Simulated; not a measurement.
# V_Ga-Bi_N in GaN (F-43m), charge 0

One charge state (0) of a complex in GaN (F-43m), run in a cell of 54 host atoms with 1 site emptied and Bi put on another atom's site.

Program: an electronic-structure code. Level of theory: plane-wave PAW DFT, r2SCAN; relaxation and single points of a defect supercell. Results are calculated unless marked as measured.

### 1. Starting point

The cell holds 53 atoms: 26 Ga, 26 N and 1 Bi. Cell: a = 9.542 Å, b = 9.542 Å, c = 9.542 Å, α = 60.0°, β = 60.0°, γ = 60.0°. It derives from GaN (space group F-43m). Nearest the centre at fractional (0.375, 0.542, 0.708): Bi30 at 0.97 Å, Ga46 at 2.45 Å, N34 at 2.45 Å, Ga29 at 2.45 Å, Ga25 at 2.45 Å, N18 at 2.45 Å, N35 at 2.45 Å, N28 at 3.33 Å.

Structure file:

```xyz
53
Lattice="0.0000 6.7473 6.7473 6.7473 0.0000 6.7473 6.7473 6.7473 0.0000" Properties=species:S:1:pos:R:3 pbc="T T T"
Ga    0.0000    0.0000    0.0000
N     1.1245    1.1245    1.1245
Ga    2.2491    2.2491    0.0000
N     3.3736    3.3736    1.1245
Ga    4.4982    4.4982    0.0000
N     5.6227    5.6227    1.1245
Ga    2.2491    0.0000    2.2491
N     3.3736    1.1245    3.3736
Ga    4.4982    2.2491    2.2491
N     5.6227    3.3736    3.3736
Ga    6.7473    4.4982    2.2491
N     7.8718    5.6227    3.3736
Ga    4.4982    0.0000    4.4982
N     5.6227    1.1245    5.6227
Ga    6.7473    2.2491    4.4982
N     7.8718    3.3736    5.6227
Ga    8.9964    4.4982    4.4982
N    10.1209    5.6227    5.6227
Ga    0.0000    2.2491    2.2491
N     1.1245    3.3736    3.3736
Ga    2.2491    4.4982    2.2491
N     3.3736    5.6227    3.3736
Ga    4.4982    6.7473    2.2491
N     5.6227    7.8718    3.3736
Ga    2.2491    2.2491    4.4982
N     3.3736    3.3736    5.6227
Ga    4.4982    4.4982    4.4982
N     5.6227    5.6227    5.6227
Ga    6.7473    6.7473    4.4982
Bi    7.8718    7.8718    5.6227
Ga    4.4982    2.2491    6.7473
N     5.6227    3.3736    7.8718
Ga    6.7473    4.4982    6.7473
N     7.8718    5.6227    7.8718
N    10.1209    7.8718    7.8718
Ga    0.0000    4.4982    4.4982
N     1.1245    5.6227    5.6227
Ga    2.2491    6.7473    4.4982
N     3.3736    7.8718    5.6227
Ga    4.4982    8.9964    4.4982
N     5.6227   10.1209    5.6227
Ga    2.2491    4.4982    6.7473
N     3.3736    5.6227    7.8718
Ga    4.4982    6.7473    6.7473
N     5.6227    7.8718    7.8718
Ga    6.7473    8.9964    6.7473
N     7.8718   10.1209    7.8718
Ga    4.4982    4.4982    8.9964
N     5.6227    5.6227   10.1209
Ga    6.7473    6.7473    8.9964
N     7.8718    7.8718   10.1209
Ga    8.9964    8.9964    8.9964
N    10.1209   10.1209   10.1209
```

Known beforehand: the electronic dielectric constant, 6.00, and the static one, 10.56, computed on the host (DFPT, PBEsol, on the r2SCAN cell), and a cell off the functional's own equilibrium shifts the ionic part.

The cell's shortest repeat is 9.5 Å.

The total moment is held at 1 μB.

### 2. Geometry, r2SCAN

Each atom starts 0.05 Å or so off its site in a random direction: a symmetric start keeps its symmetry, and would miss off-centre moves and Jahn–Teller distortions. Forces are taken on a 2×2×2 shifted mesh. The electron count is odd, so at least one spin is unpaired; this run locks the moment at 1 μB.

File q0_M1.relax/input.yaml:

```yaml
crystal:
  lattice:
    - [0.0, 6.74729083, 6.74729083]
    - [6.74729083, 0.0, 6.74729083]
    - [6.74729083, 6.74729083, 0.0]
  atoms:
    - { symbol: Ga, position: [0.0, 0.0, 0.0] }
    - { symbol: "N", position: [0.08333333, 0.08333333, 0.08333333] }
    - { symbol: Ga, position: [0.0, 0.0, 0.33333333] }
    - { symbol: "N", position: [0.08333333, 0.08333333, 0.41666667] }
    - { symbol: Ga, position: [0.0, 0.0, 0.66666667] }
    - { symbol: "N", position: [0.08333333, 0.08333333, 0.75] }
    - { symbol: Ga, position: [0.0, 0.33333333, 0.0] }
    - { symbol: "N", position: [0.08333333, 0.41666667, 0.08333333] }
    - { symbol: Ga, position: [0.0, 0.33333333, 0.33333333] }
    - { symbol: "N", position: [0.08333333, 0.41666667, 0.41666667] }
    - { symbol: Ga, position: [0.0, 0.33333333, 0.66666667] }
    - { symbol: "N", position: [0.08333333, 0.41666667, 0.75] }
    - { symbol: Ga, position: [0.0, 0.66666667, 0.0] }
    - { symbol: "N", position: [0.08333333, 0.75, 0.08333333] }
    - { symbol: Ga, position: [0.0, 0.66666667, 0.33333333] }
    - { symbol: "N", position: [0.08333333, 0.75, 0.41666667] }
    - { symbol: Ga, position: [0.0, 0.66666667, 0.66666667] }
    - { symbol: "N", position: [0.08333333, 0.75, 0.75] }
    - { symbol: Ga, position: [0.33333333, 0.0, 0.0] }
    - { symbol: "N", position: [0.41666667, 0.08333333, 0.08333333] }
    - { symbol: Ga, position: [0.33333333, 0.0, 0.33333333] }
    - { symbol: "N", position: [0.41666667, 0.08333333, 0.41666667] }
    - { symbol: Ga, position: [0.33333333, 0.0, 0.66666667] }
    - { symbol: "N", position: [0.41666667, 0.08333333, 0.75] }
    - { symbol: Ga, position: [0.33333333, 0.33333333, 0.0] }
    - { symbol: "N", position: [0.41666667, 0.41666667, 0.08333333] }
    - { symbol: Ga, position: [0.33333333, 0.33333333, 0.33333333] }
    - { symbol: "N", position: [0.41666667, 0.41666667, 0.41666667] }
    - { symbol: Ga, position: [0.33333333, 0.33333333, 0.66666667] }
    - { symbol: Bi, position: [0.41666667, 0.41666667, 0.75] }
    - { symbol: Ga, position: [0.33333333, 0.66666667, 0.0] }
    - { symbol: "N", position: [0.41666667, 0.75, 0.08333333] }
    - { symbol: Ga, position: [0.33333333, 0.66666667, 0.33333333] }
    - { symbol: "N", position: [0.41666667, 0.75, 0.41666667] }
    - { symbol: "N", position: [0.41666667, 0.75, 0.75] }
    - { symbol: Ga, position: [0.66666667, 0.0, 0.0] }
    - { symbol: "N", position: [0.75, 0.08333333, 0.08333333] }
    - { symbol: Ga, position: [0.66666667, 0.0, 0.33333333] }
    - { symbol: "N", position: [0.75, 0.08333333, 0.41666667] }
    - { symbol: Ga, position: [0.66666667, 0.0, 0.66666667] }
    - { symbol: "N", position: [0.75, 0.08333333, 0.75] }
    - { symbol: Ga, position: [0.66666667, 0.33333333, 0.0] }
    - { symbol: "N", position: [0.75, 0.41666667, 0.08333333] }
    - { symbol: Ga, position: [0.66666667, 0.33333333, 0.33333333] }
    - { symbol: "N", position: [0.75, 0.41666667, 0.41666667] }
    - { symbol: Ga, position: [0.66666667, 0.33333333, 0.66666667] }
    - { symbol: "N", position: [0.75, 0.41666667, 0.75] }
    - { symbol: Ga, position: [0.66666667, 0.66666667, 0.0] }
    - { symbol: "N", position: [0.75, 0.75, 0.08333333] }
    - { symbol: Ga, position: [0.66666667, 0.66666667, 0.33333333] }
    - { symbol: "N", position: [0.75, 0.75, 0.41666667] }
    - { symbol: Ga, position: [0.66666667, 0.66666667, 0.66666667] }
    - { symbol: "N", position: [0.75, 0.75, 0.75] }
  host:
    repeats: [3, 3, 3]
    atoms:
      - { symbol: Ga, position: [0.0, 0.0, 0.0] }
      - { symbol: "N", position: [0.25, 0.25, 0.25] }
basis:
  ecutwfc: 500
  xc_grid: 2
hamiltonian:
  xc: r2scan
  pseudopotentials: { kind: paw, paw: { folder: soft_1 } }
kpoints:
  mp_grid: { grid: [2, 2, 2], shift: [0.5, 0.5, 0.5] }
magnetization:
  spin_polarized: true
  initial_magnetization: 1
  spin_locking: { lock_magnetization: hard }
scf:
  occupations: { method: fixed }
  max_iter: 80
output:
  forces: true
  charged_corrections:
    epsilon: 6.0
    static_epsilon: 10.56
    defect_position: [0.375, 0.541667, 0.708333]
relax:
  f_tol: 0.02
  max_steps: 80
  random_displacement: { amplitude: 0.05, seed: 608 }
checkpoint:
  write: "../q0_M1.relax.run"
  compress: false
  write_wavefunctions: true
  write_every: 100000
```

Launch:

```console
dft run input.yaml --threads 4 --pin off --max-ram 15073MiB --backend cpu --events-out ev --progress --plain --runs-dir out
```

Numbers of over 12 decimals in the logs are rounded to 6 here.

Log:

```text
[... repeated set-up lines and file paths are left out, and long positions are rounded to six places ...]
Warning: This run holds its total moment fixed (magnetization.spin_locking.lock_magnetization: hard) and mixes its density by anderson or broyden (scf.mixing.algorithm, typed or taken by auto). [...]
Engine: dft, aarch64-unknown-linux-gnu
Pseudopotentials: kind: paw
Pseudopotential: Ga, paw, valence charge 13, recommended cutoff 500 eV (meta_gga), soft_1/Ga.paw
Pseudopotential: N, paw, valence charge 5, recommended cutoff 500 eV (meta_gga), soft_1/N.paw
Pseudopotential: Bi, paw, valence charge 15, recommended cutoff 500 eV (meta_gga), soft_1/Bi.paw
Functional definition: r2SCAN
  parameter k0 = 0.174
  parameter k1 = 0.065
  parameter a1 = 4.9479
  exchange = r2scan_x(k0 = k0, k1 = k1, a1 = a1)
  correlation = r2scan_c
Crystal: 53 atoms, lattice volume = 614.353 Å³
Basis set: ecut = 500 eV, 15593 PW (Γ), exchange–correlation on 144×144×144 points (8 copies of the dense FFT grid, shifted against one another)
Bands: 295, of which v1, the nominal top of the filled ones, is band 242 counted from 1 (241 counted from 0)
Symmetry: 1 space group operations
k-points: 4 of 8 (time reversal used)
Non-local potential: Ga, projectors of the file, l = 0: 2, l = 1: 2, l = 2: 3, l = 3: 1
Non-local potential: N, projectors of the file, l = 0: 2, l = 1: 2, l = 2: 1
Non-local potential: Bi, projectors of the file, l = 0: 2, l = 1: 2, l = 2: 2, l = 3: 1
PAW form: soft (Blöchl's): semilocal exchange-correlation on the pseudo side does not see the compensation charge
PAW frozen core: Ga, regenerated for the run's functional (the file was generated under x = pbe(κ = 0.804, μ = 0.219515), c = pbe(β = 0.066725))
PAW frozen core: N, regenerated for the run's functional (the file was generated under x = pbe(κ = 0.804, μ = 0.219515), c = pbe(β = 0.066725))
PAW frozen core: Bi, regenerated for the run's functional (the file was generated under x = pbe(κ = 0.804, μ = 0.219515), c = pbe(β = 0.066725))
PAW one-centre angular grid: Ga, 590 points (default); XC on 160 Gauss nodes
PAW one-centre angular grid: N, 302 points (default); XC on 160 Gauss nodes
PAW one-centre angular grid: Bi, 590 points (default); XC on 160 Gauss nodes
Initial density: superposition of atomic densities (chi_scale 0.1, normalization cell, long waves kept (reshape's long-wave potential 0.24 eV rms))
Starting moments: Σ|m| = 1 μB on 53 of 53 sites
Initial wavefunctions: pseudopotential atomic-orbital guess
Functional: x = r2scan, c = r2scan; τ floored in thin density (d = 2e-4 eV/Å³)
SCF iter   1: F=—  HF=-120986.509326 eV  |F-HF|=—  |Δ(HF+E_count)|=         —  Δρ=5.64e-2 (↑5.43e-2 ↓5.64e-2)  dr2=6.12e1  dr2_τ=1.78e0  dr2_m=1.95e-1  M=1.000 μB ∫|m|=1.066 μB  β_m=1.20  ethr=3.10e-3  ⟨swp⟩=5.0  Hψ=8164  notcnv=0  defer=406
preconditioner: auto → Resta (q_TF=auto, 2.621 Å⁻¹)  ε∞=4.4  [insulator: Δε(μ)=0.141 eV  Ē_g=17.984 eV  n_scr=168 (ndim 8)  ℏωp=32.9 eV  f_vac=0.000  ε∞_Penn≈4.4]
spin=Collinear: Resta preconditioning applied to the charge; magnetization (m = ρ↑ − ρ↓) channel mixes plain (no charge-response kernel on spin).
SCF iter   2: F=—  HF=-120977.197217 eV  |F-HF|=—  |Δ(HF+E_count)|=    9.31e0  Δρ=3.55e-2 (↑3.55e-2 ↓3.50e-2)  dr2=2.25e1  dr2_τ=8.94e-2  dr2_m=1.72e-2  M=1.000 μB ∫|m|=1.475 μB  β_m=1.20  ethr=3.10e-3  ⟨swp⟩=2.0  Hψ=3320  notcnv=0  defer=403  κ⁻¹=1.0e0(r=1)
SCF iter   3: F=—  HF=-120975.595617 eV  |F-HF|=—  |Δ(HF+E_count)|=    1.60e0  Δρ=1.66e-2 (↑1.61e-2 ↓1.66e-2)  dr2=3.98e0  dr2_τ=2.09e-2  dr2_m=2.81e-3  M=1.000 μB ∫|m|=1.900 μB  β_m=1.20  ethr=3.10e-3  ⟨swp⟩=2.0  Hψ=3357  notcnv=0  defer=406  κ⁻¹=8.1e-2(r=2)
SCF iter   4: F=—  HF=-120975.538513 eV  |F-HF|=—  |Δ(HF+E_count)|=   5.71e-2  Δρ=8.71e-3 (↑8.71e-3 ↓8.55e-3)  dr2=1.12e0  dr2_τ=1.01e-2  dr2_m=1.76e-3  M=1.000 μB ∫|m|=1.910 μB  β_m=1.20  ethr=8.25e-4  ⟨swp⟩=2.0  Hψ=2448  notcnv=0  defer=411  κ⁻¹=1.4e-2(r=3)
SCF iter   5: F=—  HF=-120975.487286 eV  |F-HF|=—  |Δ(HF+E_count)|=   5.12e-2  Δρ=2.37e-3 (↑2.37e-3 ↓2.17e-3)  dr2=9.34e-2  dr2_τ=6.68e-4  dr2_m=7.19e-4  M=1.000 μB ∫|m|=1.787 μB  β_m=1.20  ethr=2.31e-4  ⟨swp⟩=2.1  Hψ=4023  notcnv=0  defer=412  κ⁻¹=6.5e-4(r=4)
SCF iter   6: F=—  HF=-120975.518005 eV  |F-HF|=—  |Δ(HF+E_count)|=   3.07e-2  Δρ=1.59e-3 (↑1.39e-3 ↓1.59e-3)  dr2=3.33e-2  dr2_τ=2.07e-4  dr2_m=2.92e-4  M=1.000 μB ∫|m|=1.801 μB  β_m=1.20  ethr=1.93e-5  ⟨swp⟩=2.1  Hψ=3744  notcnv=0  defer=412  κ⁻¹=4.2e-4(r=5)
SCF iter   7: F=—  HF=-120975.535829 eV  |F-HF|=—  |Δ(HF+E_count)|=   1.78e-2  Δρ=7.95e-4 (↑7.95e-4 ↓7.08e-4)  dr2=6.26e-3  dr2_τ=5.09e-5  dr2_m=9.29e-5  M=1.000 μB ∫|m|=1.813 μB  β_m=1.20  ethr=6.90e-6  ⟨swp⟩=2.0  Hψ=3919  notcnv=0  defer=412  κ⁻¹=1.4e-4(r=6)
SCF iter   8: F=—  HF=-120975.538522 eV  |F-HF|=—  |Δ(HF+E_count)|=   2.69e-3  Δρ=3.66e-4 (↑3.43e-4 ↓3.66e-4)  dr2=1.61e-3  dr2_τ=8.72e-6  dr2_m=1.01e-5  M=1.000 μB ∫|m|=1.807 μB  β_m=1.20  ethr=1.30e-6  ⟨swp⟩=2.0  Hψ=3926  notcnv=0  defer=412  κ⁻¹=2.4e-5(r=7)
SCF iter   9: F=—  HF=-120975.538671 eV  |F-HF|=—  |Δ(HF+E_count)|=   1.49e-4  Δρ=1.10e-4 (↑1.05e-4 ↓1.10e-4)  dr2=2.03e-4  dr2_τ=2.32e-6  dr2_m=3.64e-6  M=1.000 μB ∫|m|=1.801 μB  β_m=1.20  ethr=3.34e-7  ⟨swp⟩=2.0  Hψ=3903  notcnv=0  defer=412  κ⁻¹=6.5e-6(r=8)
[...]
relax step  15: F+E_penalty+E_count = -120993.02166195 eV  Δ(F+E_penalty+E_count) = +8.648e-3 eV  max|allowed force component| = 2.435e-1 eV/Å  Δτ_max = 0.0619 Å  (13 SCF iters, rejected (line search))
relax step  16: F+E_penalty+E_count = -120993.03161625 eV  Δ(F+E_penalty+E_count) = -1.306e-3 eV  max|allowed force component| = 4.265e-2 eV/Å  Δτ_max = 0.0202 Å  (12 SCF iters, accepted)
relax step  17: F+E_penalty+E_count = -120993.03201526 eV  Δ(F+E_penalty+E_count) = -3.990e-4 eV  max|allowed force component| = 4.083e-2 eV/Å  Δτ_max = 0.0323 Å  (12 SCF iters, accepted)
relax step  18: F+E_penalty+E_count = -120993.03261649 eV  Δ(F+E_penalty+E_count) = -6.012e-4 eV  max|allowed force component| = 2.254e-2 eV/Å  Δτ_max = 0.0150 Å  (8 SCF iters, dr2 threshold 1.53e-6 eV, accepted)
[...]
relax step  19: F+E_penalty+E_count = -120993.03272072 eV  Δ(F+E_penalty+E_count) = -1.042e-4 eV  max|allowed force component| = 9.632e-3 eV/Å  Δτ_max = 0.0037 Å  (8 SCF iters, accepted)
NSCF: frozen V_eff on 4 k-points
the band table was solved once a step of the walk had ended and its energy, with any forces and stress, was formed, with the checks that follow a solve (9244 applications of the Hamiltonian). They found nothing against the state; [...]
iter 1 solved again at ethr=3.17e-12 eV; its pass at ethr=3.10e-3 eV (dr2=1.53e-8 eV) is discarded
SCF iter   1: F=—  HF=-120993.032721 eV  |F-HF|=—  |Δ(HF+E_count)|=         —  Δρ=9.59e-7 (↑9.59e-7 ↓8.62e-7)  dr2=1.53e-8  dr2_τ=9.54e-11  dr2_m=2.70e-10  M=1.000 μB ∫|m|=1.132 μB  β_m=1.20  ethr=3.17e-12  ⟨swp⟩=2.6  Hψ=8480  notcnv=0
SCF iter   2: F=-120993.032721 eV  HF=-120993.032721 eV  |F-HF|=1.67e-8  |Δ(HF+E_count)|=   1.72e-8  Δρ=6.77e-7 (↑6.77e-7 ↓6.44e-7)  dr2=9.10e-9  dr2_τ=4.00e-11  dr2_m=4.87e-11  M=1.000 μB ∫|m|=1.132 μB  ethr=3.17e-12  ⟨swp⟩=3.0  Hψ=4731  notcnv=0
SCF 20 converged in 2 iterations: F = -120993.032721 eV  dr2 = 9.10e-9
NSCF: frozen V_eff on 4 k-points
the band table was solved once a step of the walk had ended and its energy, with any forces and stress, was formed, with the checks that follow a solve (7020 applications of the Hamiltonian). They found nothing against the state; [...]
SCF converged after 2 iterations
Stability not checked: this state was not tested for a lower state beside it, because the mixer in use, unlike msr1, does not test its closes by its own steps (another_mixer; see scf.mixing.algorithm and scf.lower_state_search)
Magnetization: 1.0000 μB (242.0000 up, 241.0000 down)
Absolute magnetization: 1.1322 μB (∫|ρ↑−ρ↓|, with the PAW one-centre terms)
Spin contamination: 0.0066 ħ² per cell (⟨S²⟩ above its minimum at these occupations)
Per-site moments (μB) at R_I (Å): [(-1.2171403887667884e-5, 0.803187), (0.000662007, 0.803068), (0.000112262, 0.803068), [... 50 left out ...]
Free energy (F): -120993.032721 eV
Harris-Foulkes:  -120993.032721 eV  (|F-HF|=1.67e-8)
Internal energy: -120993.032721 eV  (E = F + TS)
E sigma→0 (E₀):  -120993.032721 eV
Fermi energy:    11.796792 (↑ 11.796792, ↓ 11.287192) eV
--- Per-component energies (eV) ---
  E_band       = -384.933704
  E_kinetic    = 6517.289713
  E_local      = -37784.151866  (includes V_loc(G=0)·N_el)
  E_nonlocal   = -972.611069
  E_hartree    = 23738.822910
  E_xc         = -3158.564878
  E_vxc        = -3790.201424  (∫ρ·V_xc dr)
  E_paw        = -66355.581683  (= ΣΔE_a)
  E_vpaw       = -12041.307779  (= ΣTr[D̂ρ^β])
  E_aug_tail   = 0.000642  (compensation charges beyond the density's cutoff)
  E_vtau       = 208.402697  (kinetic-family band-sum trace: ∫τ·v_τ [+ j·A + Jᵃ·Aᵃ] dr)
  E_ewald      = -42961.363467
  E_core_change = -16.873022  (= ΣΔE_core)
  E_smearing   = -0.000000  (= −TS)
  E_closure    = 0.000000  (closes the sum)
  Σ components = -120993.032721   (vs F -120993.032721, Δ=0.00e0)
--- Forces (eV/Å), atoms counted from 1 ---
  atom   1  Ga     0.00053830     0.00014099     0.00030520
  atom   2  N     -0.00023466     0.00006882    -0.00006077
  [... 9 atoms left out ...]
  atom  12  N     -0.00108955    -0.00070722    -0.00217938
  [... 5 atoms left out ...]
  atom  18  N     -0.00005981     0.00007710     0.00330356
  [... 6 atoms left out ...]
  atom  25  Ga    -0.00033014     0.00233595    -0.00663632
  [... 2 atoms left out ...]
  atom  28  N      0.00021232     0.00041841     0.00047825
  atom  29  Ga     0.00075188     0.00207939    -0.00340470
  atom  30  Bi    -0.00308042    -0.00525591     0.00965743
  [... 2 atoms left out ...]
  atom  33  Ga     0.00069120     0.00030476     0.00089191
  atom  34  N      0.00394640     0.00242439    -0.00457959
  atom  35  N     -0.00004283    -0.00532645    -0.00166284
  [... 10 atoms left out ...]
  atom  46  Ga    -0.00037072    -0.00121014     0.00206457
  [... 7 atoms left out ...]
  max |Σ_I F_I| component: 1.93e-3 eV/Å
--- Band table (eV; the first three rows and the last of 8) ---
  k-point 0 ↑: bands = ["-12.8209", "-12.7598", "-12.6813", "-12.6618", [... 287 left out ...] "19.1319", "19.2626", "19.3876", "19.5153"]
  k-point 1 ↑: bands = ["-12.8209", "-12.7598", "-12.6813", "-12.6618", [... 287 left out ...] "18.9186", "19.0657", "19.1704", "19.2652"]
  [... further k-points left out ...]
--- Relaxed structure (19 steps of the walk, 17 accepted, 0 SCFs on fresh bases) ---
  F+E_penalty+E_count = -120993.03272072 eV   max|allowed force component| = 9.632e-3 eV/Å
  atoms:
    - { symbol: Ga, position: [0.001064, -0.003643, 0.000468] }
    - { symbol: N, position: [0.084444, 0.078557, 0.084802] }
    [... 9 atoms left out ...]
    - { symbol: N, position: [0.080931, 0.413586, 0.753214] }
    [... 5 atoms left out ...]
    - { symbol: N, position: [0.064473, 0.757529, 0.755777] }
    [... 6 atoms left out ...]
    - { symbol: Ga, position: [0.337536, 0.318702, -0.009499] }
    [... 2 atoms left out ...]
    - { symbol: N, position: [0.415785, 0.410767, 0.426494] }
    - { symbol: Ga, position: [0.332460, 0.321477, 0.685927] }
    - { symbol: Bi, position: [0.355380, 0.627655, 0.671453] }
    [... 2 atoms left out ...]
    - { symbol: Ga, position: [0.333638, 0.661175, 0.331950] }
    - { symbol: N, position: [0.425723, 0.757314, 0.390831] }
    - { symbol: N, position: [0.423418, 0.756701, 0.757317] }
    [... 10 atoms left out ...]
    - { symbol: Ga, position: [0.668005, 0.329046, 0.670440] }
    [... 7 atoms left out ...]
```

Elapsed: 36 min, on 4 threads of Arm Neoverse V2, shared host; peak memory 6.1 GiB; 2.3 h of CPU time.

The steps of the relaxation:

```
step  energy less that of the first step (eV)  largest force component (eV/Å)
   1                                   0.0000                         17.4632
   2                                 -10.2289                          6.5055
   3                                 -13.4932                          4.3945
   4                                 -15.3530                          2.9581
   5                                 -16.3047                          1.6699
   6                                 -16.7856                          1.0211
   7                                 -17.0189                          0.4046
   8                                 -17.0439                          0.7498
   9                                 -17.2133                          0.4743
  10                                 -17.4260                          0.3473
  11                                 -17.4023                          0.6632
  12                                 -17.4874                          0.0868
  13                                 -17.4905                          0.0755
  14                                 -17.4915                          0.0283
  15                                 -17.4828                          0.2435
  16                                 -17.4928                          0.0427
  17                                 -17.4932                          0.0408
  18                                 -17.4938                          0.0225
  19                                 -17.4939                          0.0096
```

Relaxation steps 11, 15 were tried and not accepted.

The atoms that moved most (Å, from the sites as typed, ahead of the random displacement, the mean shift of all atoms taken out):

```csv
atom,dx,dy,dz,length
Bi30,0.895,-0.938,1.009,1.643
N34,-0.123,-0.108,0.109,0.197
Ga25,-0.161,-0.031,-0.072,0.179
N35,0.096,0.100,0.089,0.165
Ga29,0.051,0.129,-0.087,0.164
N18,0.091,-0.083,-0.078,0.146
N26,-0.069,-0.029,-0.046,0.088
N28,0.028,0.065,-0.047,0.085
```

The largest force component ends at 0.0096 eV/Å, within the tolerance of 0.02 eV/Å. The energy fell by 17.49 eV, counted from the randomly displaced start.

Neighbours of the ideal centre at the end:

```csv
atom,distance (Å)
Bi30,0.675
Ga25,2.444
Ga29,2.452
Ga46,2.473
N18,2.591
N35,2.601
N34,2.635
N26,3.270
N28,3.282
N8,3.327
Ga31,3.328
```

(Part 1 of 2 ends here.)

[Logs are printed without paths, hosts, clocks, repeated set-up lines and the standing remarks that a program may print on its own settings, such as how far it seeks lower states.]

[Hosts, paths, dates, database ids (printed as entryN), source tags and the programs' standing remarks are cut or masked in the printed files.]

[A defect's name tells the site on which it was built; relaxed atoms can leave that site.]

[For some hosts the program warned that the k-mesh of the response run may be too coarse for force constants and the static dielectric constant; such warnings are not shown here.]
